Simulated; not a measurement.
# Si (Fd-3m): B_Si, q = −1, part 2 of 2

One charge state (−1) of a substitutional impurity in Si (Fd-3m), run in a cell of 64 host atoms with 1 Si taken out and 1 B put in.

Plane-wave PAW DFT, PBE; relaxation and single points of a defect supercell at fixed charge in a uniform background.

So far: Set-up; Relaxing the atoms, PBE.

### Step 3. Single point

Level of this step: plane-wave PAW DFT, PBE; single point of a charged defect supercell on the structure relaxed with PBE; PAW set soft_1.

Defect states can disperse in a cell of this size, so the energy is taken again at a 2×2×2 shifted mesh, on the relaxed structure. This run also reports how far each state near the gap is spread, and the spin density at the nuclei.

The sampling is now a 2×2×2 shifted mesh.

The input, qm1_M2.point/input.yaml:

```yaml
crystal:
  checkpoint: "../qm1_M2.relax_smeared.run"
  host: checkpoint
total_charge: -1
basis:
  ecutwfc: 420
  xc_grid: 2
hamiltonian:
  xc: pbe
  pseudopotentials: { kind: paw, paw: { folder: soft_1 } }
kpoints:
  mp_grid: { grid: [2, 2, 2], shift: [0.5, 0.5, 0.5] }
magnetization:
  spin_polarized: true
  initial_magnetization: 2
  spin_locking: { lock_magnetization: hard }
scf:
  occupations: { method: fermi_dirac, width: 0.01 }
  max_iter: 60
output:
  forces: true
  eigenvalues: true
  charged_corrections:
    epsilon: 12.98
    static_epsilon: 12.98
    defect_position: [0.5, 0.5, 0.5]
  eigenstates: { localisation: true }
  populations: true
  efg: {}
  band_densities: [{ bands: [v1, v1] }, { bands: [c1, c1] }]
  write_density: true
  write_potential: true
  volumetric_format: npy
  elf: true
checkpoint:
  read: "../qm1_M2.relax_smeared.run"
  write: "../qm1_M2.point.run"
  compress: false
  write_wavefunctions: false
  write_every: 100000
```

On the command line:

```console
$ dft run input.yaml --threads 4 --pin off --max-ram 7536MiB --backend cpu --events-out ev --progress --plain --runs-dir out
```

Numbers of over 12 decimals in the logs are rounded to 6 here.

Output:

```text
[...]
crystal.checkpoint: the structure is that of <dir>, a `relax` run, at its step 6: its result, under pbe at a charge of -1 e; 64 atoms read, 0 with a starting moment; crystal.structure_sha256 for this input is
[...]
Crystal: 64 atoms, lattice volume = 1309.010 Å³
Basis set: ecut = 420 eV, 25677 PW (Γ), exchange–correlation on 150×150×150 points (8 copies of the dense FFT grid, shifted against one another)
Bands: 193, of which v1, the nominal top of the filled ones, is band 128 counted from 1 (127 counted from 0)
Symmetry: 1 space group operations
[...]
k-points: 4 of 8 (time reversal used)
[...]
Stability of the state it starts from, as read at its close in the collinear treatment: not read negative (Ritz values of 1 − χ₀K, real part plus size of imaginary part, from 0.84 to 1.3, by its mixing steps under no symmetry); [...]
Starting moments: Σ|m| = 2 μB on 64 of 64 sites; this step starts from the density that it was given
[...]
iter 1 solved again at ethr=6.94e-5 eV; its pass at ethr=3.10e-3 eV (dr2=1.78e-1 eV) is discarded
[...]
SCF iter   8: F=-40204.100535 eV  HF=-40204.100535 eV  |F-HF|=7.28e-9  |Δ(HF+E_count)|=   1.16e-7  Δρ=5.06e-7 (↑5.06e-7 ↓4.08e-7)  dr2=2.27e-8  dr2_m=2.12e-10  M=2.000 μB ∫|m|=2.000 μB  ethr=3.91e-11  ⟨swp⟩=18.6  Hψ=12535  notcnv=0
SCF 1 converged in 8 iterations: F = -40204.100535 eV  dr2 = 2.27e-8
[...]
SCF converged after 8 iterations
[...]
Magnetization: 2.0000 μB (129.0000 up, 127.0000 down)
Absolute magnetization: 2.0000 μB (∫|ρ↑−ρ↓|, with the PAW one-centre terms)
[...]
Per-site moments (μB) at R_I (Å): [(0.00973482, 0.973612), (0.014719, 0.980253), (0.011330, 0.974998), [... 61 left out ...]
Free energy (F): -40204.100535 eV
[...]
Internal energy: -40204.086959 eV  (E = F + TS)
E sigma→0 (E₀):  -40204.093747 eV
Entropy (-TS):   -0.013577 eV (-0.212 meV/atom)
Fermi energy:    6.233285 (↑ 6.815533, ↓ 5.664258) eV
[...]
--- Forces (eV/Å), atoms counted from 1 ---
  atom   1  Si     0.05698281    -0.03725167    -0.03538072
  atom   2  Si     0.05038017    -0.04611635    -0.04645860
  [... 9 atoms left out ...]
  atom  12  Si     0.02592491    -0.06560545    -0.00814211
  [... 3 atoms left out ...]
  atom  16  Si     0.03492737     0.01179399     0.09891746
  [... 6 atoms left out ...]
  atom  23  Si     0.03551625     0.09385685     0.00705984
  [... 10 atoms left out ...]
  atom  34  Si     0.07206632    -0.04564188    -0.04709755
  [... 3 atoms left out ...]
  atom  38  Si    -0.13676252     0.00960612     0.00490928
  [... 3 atoms left out ...]
  atom  42  Si     0.01876029    -0.04938276    -0.03873691
  [... 1 atom left out ...]
  atom  44  Si     0.04675274    -0.06350029    -0.06605107
  [... 6 atoms left out ...]
  atom  51  Si     0.04642874    -0.06484118    -0.06131593
  [... 5 atoms left out ...]
  atom  57  B      0.07601727    -0.06743295    -0.06661397
  [... 3 atoms left out ...]
  atom  61  Si    -0.13588909     0.08739630     0.09048482
  [... 3 atoms left out ...]
  max |Σ_I F_I| component: 3.97e-6 eV/Å
--- PAW observables at the nuclei: V_zz in 10²¹ V/m², potentials from the cell's mean, atoms counted from 1 ---
  [... 22 lines on atoms farther from the defect left out ...]
  atom  12  Si V_zz =    -0.703955   η = 0.7058   by run symmetry: allowed
            electrostatic potential = -1357.974746 V   contact ρ = 12876.981625 e/Å³   contact ρ_s (e/Å³): all electrons +0.083604, valence +0.086374
  [... 6 lines on atoms farther from the defect left out ...]
  atom  16  Si V_zz =    -2.537678   η = 0.1939   by run symmetry: allowed
[...]
atom  23  Si V_zz =    -2.541266   η = 0.1888   by run symmetry: allowed
[...]
atom  34  Si V_zz =    +0.806757   η = 0.6204   by run symmetry: allowed
[...]
atom  38  Si V_zz =    -1.886456   η = 0.0371   by run symmetry: allowed
[...]
atom  42  Si V_zz =    -0.687601   η = 0.6784   by run symmetry: allowed
[...]
atom  44  Si V_zz =    +0.821601   η = 0.6879   by run symmetry: allowed
[...]
atom  51  Si V_zz =    +0.815534   η = 0.6870   by run symmetry: allowed
[...]
atom  57  B  V_zz =    +0.135448   η = 0.1329   by run symmetry: allowed
[...]
atom  61  Si V_zz =    -2.542672   η = 0.2311   by run symmetry: allowed
[...]
--- Charged-cell corrections in eV (Makov–Payne, q = -1.000 e, ε = 12.980) ---
[...]
E_corr1          = +0.143870  (monopole, q²α_M/2εL)
[...]
--- Band table (eV; the first three rows and the last of 8) ---
[...]
[... further k-points left out ...]
--- Löwdin populations: 64 sites ---
  site symbol       q [e]    m [muB]
     0     Si      3.9658     0.0224
     1     Si      3.9848     0.0367
  [... 9 atoms left out ...]
    11     Si      3.9798     0.0270
  [... 3 atoms left out ...]
    15     Si      3.8132     0.0302
  [... 6 atoms left out ...]
    22     Si      3.8132     0.0301
  [... 10 atoms left out ...]
    33     Si      3.9931     0.0371
  [... 3 atoms left out ...]
    37     Si      3.8181     0.0297
  [... 3 atoms left out ...]
    41     Si      3.9939     0.0390
  [... 1 atom left out ...]
    43     Si      3.9789     0.0247
  [... 6 atoms left out ...]
    50     Si      3.9791     0.0250
  [... 5 atoms left out ...]
    56      B      3.6979     0.0220
  [... 3 atoms left out ...]
    60     Si      3.8120     0.0297
  [... 3 atoms left out ...]
  spilling = 0.009798 (of n_electrons = 256.000000)
--- Band densities, each state counted as filled ---
  window                                       electrons  max residual (eV)  cut levels
  bands: [v1, v1]                    1.000000 + 1.000000             5.3e-6           1
  bands: [c1, c1]                    1.000000 + 1.000000             3.9e-4           0
```

The job ended after 3 min (4 threads of Arm Neoverse V1, shared host; peak memory 4.9 GiB; 11 min of CPU time).

Under PBE at a 2×2×2 shifted mesh the largest force component on this structure is 0.14 eV/Å, so it isn't at rest in these settings.

States next to the filling edge at the first k-point, on the run's own zero (eigenstates.tsv). The participation number counts the atoms that a state is spread over, of 64; bands count from 0.

| spin | band | energy (eV) | occupation | participation | largest share on | share |
| --- | --- | --- | --- | --- | --- | --- |
| down | 121 | 4.864 | 1.00 | 62.4 | Si19 | 0.02 |
| down | 122 | 4.944 | 1.00 | 60.8 | Si34 | 0.03 |
| down | 123 | 5.183 | 1.00 | 62.0 | B57 | 0.02 |
| down | 124 | 5.236 | 1.00 | 54.1 | Si58 | 0.04 |
| down | 125 | 5.239 | 1.00 | 55.6 | Si50 | 0.03 |
| down | 126 | 5.647 | 0.85 | 63.6 | B57 | 0.02 |
| down | 127 | 5.739 | 0.00 | 63.5 | Si58 | 0.02 |
| down | 128 | 6.853 | 0.00 | 63.3 | Si42 | 0.02 |
| down | 129 | 6.885 | 0.00 | 63.2 | Si39 | 0.02 |
| down | 130 | 6.899 | 0.00 | 62.8 | Si17 | 0.02 |
| down | 131 | 7.300 | 0.00 | 63.5 | Si33 | 0.02 |
| up | 123 | 5.161 | 1.00 | 61.7 | B57 | 0.02 |
| up | 124 | 5.196 | 1.00 | 54.3 | Si58 | 0.04 |
| up | 125 | 5.200 | 1.00 | 55.5 | Si50 | 0.03 |
| up | 126 | 5.625 | 1.00 | 63.6 | B57 | 0.02 |
| up | 127 | 5.692 | 1.00 | 63.5 | Si58 | 0.02 |
| up | 128 | 6.797 | 0.86 | 63.3 | Si42 | 0.02 |
| up | 129 | 6.856 | 0.02 | 63.1 | Si39 | 0.02 |
| up | 130 | 6.870 | 0.00 | 62.8 | Si17 | 0.02 |
| up | 131 | 7.258 | 0.00 | 63.6 | Si33 | 0.02 |
| up | 132 | 7.279 | 0.00 | 63.4 | Si9 | 0.02 |
| up | 133 | 7.292 | 0.00 | 63.3 | Si41 | 0.02 |

Valence electrons by atom (Löwdin), nearest atoms first, with the excess over far atoms of the same element, which can also hold differences between inequivalent host sites (the log counts sites from 0):

| atom | distance from the centre (Å) | electrons | excess |
| --- | --- | --- | --- |
| B57 | 0.01 | 3.698 | - |
| Si16 | 2.09 | 3.813 | -0.160 |
| Si61 | 2.09 | 3.812 | -0.161 |
| Si23 | 2.09 | 3.813 | -0.160 |
| Si38 | 2.10 | 3.818 | -0.155 |
| Si44 | 3.79 | 3.979 | 0.006 |
| Si12 | 3.79 | 3.980 | 0.006 |
| Si42 | 3.79 | 3.994 | 0.021 |

The atoms' spheres hold 0.74 of the 2 μB, none over 0.02 μB.

Isotropic hyperfine couplings from the contact spin densities (Fermi contact term with core polarisation, no dipolar part), the largest:

| atom | isotope | distance from the centre (Å) | contact spin density (e/Å³) | A (MHz) |
| --- | --- | --- | --- | --- |
| Si50 | 29Si | 3.80 | 0.306 | -20.2 |
| Si42 | 29Si | 3.79 | 0.306 | -20.2 |
| Si58 | 29Si | 3.80 | 0.303 | -19.9 |
| Si34 | 29Si | 3.79 | 0.298 | -19.6 |
| Si18 | 29Si | 6.70 | 0.280 | -18.4 |
| Si10 | 29Si | 6.69 | 0.280 | -18.4 |
| Si26 | 29Si | 6.70 | 0.278 | -18.3 |
| Si2 | 29Si | 6.69 | 0.274 | -18.0 |
| Si24 | 29Si | 5.94 | 0.108 | -7.1 |
| Si15 | 29Si | 5.94 | 0.108 | -7.1 |

Spin density in the ac plane at fractional y = 0.500, through the centre, with atoms of Si and B within 0.45 Å of it.

Ten even steps from '0' (0.41 × 1e-3 e/Å³) to '9' (6.27 × 1e-3 e/Å³), each cell a mean:
```
0232222333333200133222333332200
1332222233332101343222233332100
0121111222221000121111222332100
0000001221110000000001221111000
0000022210000000000023310000000
0000233101210000000244200110000
0001232015631000001233103431000
0011110037741000011121013531000
1111110024420001111221012220001
3211222222210022211233222210012
2111222223221366311233332221222
0011222333332476421233333333320
0233222333432224984333333333210
2443222233432102664323333332100
1221011233321000222112222221100
0000012332111000000012322111000
0000123211100000000123210000000
0000233101210000001244100110000
0001121014421000001222002321000
0011110024420000011110002321000
1112211012210001111111011210001
2212232222210122221222222210012
2101233222222222211223322221122
0001122333333310001122333322210
```
Columns run along a (10.9 Å), rows up along c (10.9 Å). Atoms in or near the plane, at fractional coordinates: Si at (0.00, 0.00), Si at (0.25, 0.25), Si at (0.00, 0.50), Si at (0.25, 0.75), Si at (0.50, 0.00), Si at (0.75, 0.25), B at (0.50, 0.50), Si at (0.75, 0.75).

ELF in the ac plane at fractional y = 0.500, through the centre, with atoms of Si and B within 0.45 Å of it. It is the smooth field of the valence electrons, not physical close to the nuclei.

Ten even steps from '0' (0.02) to '9' (0.82), each cell a mean:
```
4687410000147864578631000036875
7898531111258987798642111247998
6776554444556776677555434456777
2334678778875332234578877875432
0013688668974100012689767885210
0003676445874100002587444774100
0013686446874100002687545785200
1124799779985311124799878985311
4455677778876544455688877765554
7887543334557887787655333346888
5798521001247986798632000136886
4577410000147840178521000026864
4587410000147862378631000026875
7898521112357988898642111236898
6776555456666776676666545555777
2334688889986432234799878875432
0014798658985210013799757985210
0003675455774100002586454775200
0013687446874100002588545875200
1124688779974211113689878985311
4555666667765544455567666665554
7887543223457887888643222346888
5798521000258976689631000136986
5577410000147754468630000026864
```
Columns run along a (10.9 Å), rows up along c (10.9 Å). Atoms in or near the plane, at fractional coordinates: Si at (0.00, 0.00), Si at (0.25, 0.25), Si at (0.00, 0.50), Si at (0.25, 0.75), Si at (0.50, 0.00), Si at (0.75, 0.25), B at (0.50, 0.50), Si at (0.75, 0.75).

Valence density in the ac plane at fractional y = 0.500, through the centre, with atoms of Si and B within 0.45 Å of it. It is the smooth field of the valence electrons, not physical close to the nuclei.

Ten even steps from '_' (0.02 e/Å³) to '@' (0.64 e/Å³), each cell a mean:
```
--==++--..____________..--++==----++==::..__________..::==++--
++++==--....________....--==++++++++==::..__________..::==++++
----::::::..........::::::::--------::::::..........::::::----
........::----======--::::............::----====----::::......
______..::==++++++++++--..__________..::==++++++++++--::..____
______..::==++--::==++--..____________::==++--::--++==..______
______..::++++----==++--..__________..::==++----==++==::______
______..::==++++++++++--::..________..::==++++++++++--::..____
......::::::------------::::......::::::------------::::::....
====--::::............::----========--::::............::----==
==++++--..__________..::--++%%@@@@##==::..__________..::==++++
::==++--..____________..--##@@%%@@@@++::..__________..::==++--
--==++--..____________..--**@@@@@@%%++::..__________..::==++--
++++==--....________..::--++**##**++==::....________..::==++++
----::::::::::::::::::::--------------::::::::::::::::::::::--
........::--==========--::..........::::--==========--::......
______..::==++++==++++--::..________..::==**++==++++--::..____
______..::++==::::==++--..__________..::==++--::--++==..______
______..::==++==--++++--..____________::==++==--==++--..______
______..::--++++++++==--....________..::--++++++++==--::..____
......::::::::::::::::::::..........::::::::::::::::::::::....
====--::::............::::--========--::......__......::--====
==++++--..____________..--++++==++++==::..__________..::==++++
::==++--..____________..--++==::--++==::..__________..::==++--
```
Columns run along a (10.9 Å), rows up along c (10.9 Å). Atoms in or near the plane, at fractional coordinates: Si at (0.00, 0.00), Si at (0.25, 0.25), Si at (0.00, 0.50), Si at (0.25, 0.75), Si at (0.50, 0.00), Si at (0.75, 0.25), B at (0.50, 0.50), Si at (0.75, 0.75).

From the caveats of place-levels on the PBE run of this state at a 2×2×2 shifted mesh, each cut to its opening words:

- charge −1 (2 μB): it parts from the run at its places by a charge that spreads by about 5.3 Å along one vector (1.9 Å or more is wide), by its potential at epsilon 12.98, taken [...]
- charge −1 (2 μB): its moments are held at its close (magnetization.spin_locking), by a field of 0.576 eV a Bohr magneton, and its energy and levels are of the state that this [...]

### Step 4. What came out

```json
{
  "charge": "−1",
  "total moment": "2.00 μB, locked in the input",
  "energy over the lowest state of this charge, uncorrected": "1.15 eV",
  "energy gained in the first finished relaxation of this state as set up": "1.73 eV, from the randomly displaced start",
  "largest displacement from the ideal sites": "0.28 Å",
  "neighbours of B57": "Si 2.09, Si 2.09, Si 2.09, Si 2.12, Si 3.79, Si 3.79, Si 3.79, Si 3.80, Si 3.80, Si 3.80, Si 3.80, Si 3.80, Si 3.80, Si 3.80 Å",
  "move of B57 off its site": "0.02 Å",
  "states at the filling edge": "filled in part"
}
```

In words: At charge −1 the cell relaxes by 1.73 eV from its start (a figure that depends in part on that start) in its first finished relaxation; after the last one (PBE) atoms stand up to 0.28 Å from the ideal sites. place-levels (PBE) holds charge −1 at 0 μB (lowest) and 2 μB (1.17 eV over the lowest). Another run of this charge, with another spin or start, lies 1.15 eV lower under PBE at a 2×2×2 shifted mesh, so this is not the ground state. The energy fell by 1.727 eV from the randomly displaced start; against the sites as typed, Si61 ends farthest off, by 0.28 Å, once the mean shift is taken out. Under PBE at a 2×2×2 shifted mesh, some levels at the filling edge are filled in part, under a smearing of 0.01 eV. Under PBE the spin or a carrier reads as spread out; as far as it is, those hyperfine couplings shrink as the cell grows and aren't those of a centre alone. Keep in mind: PBE makes the gap too small and tends to spread out bound carriers; force components of up to 0.14 eV/Å remain in a run at the final settings.

[Logs are printed without paths, hosts, clocks, repeated set-up lines and the standing remarks that a program may print on its own settings, such as how far it seeks lower states.]

[Hosts, paths, dates, database ids (printed as entryN), source tags and the programs' standing remarks are cut or masked in the printed files.]

[A defect's name tells the site on which it was built; relaxed atoms can leave that site.]

[For some hosts the program warned that the k-mesh of the response run may be too coarse for force constants and the static dielectric constant; such warnings are not shown here.]
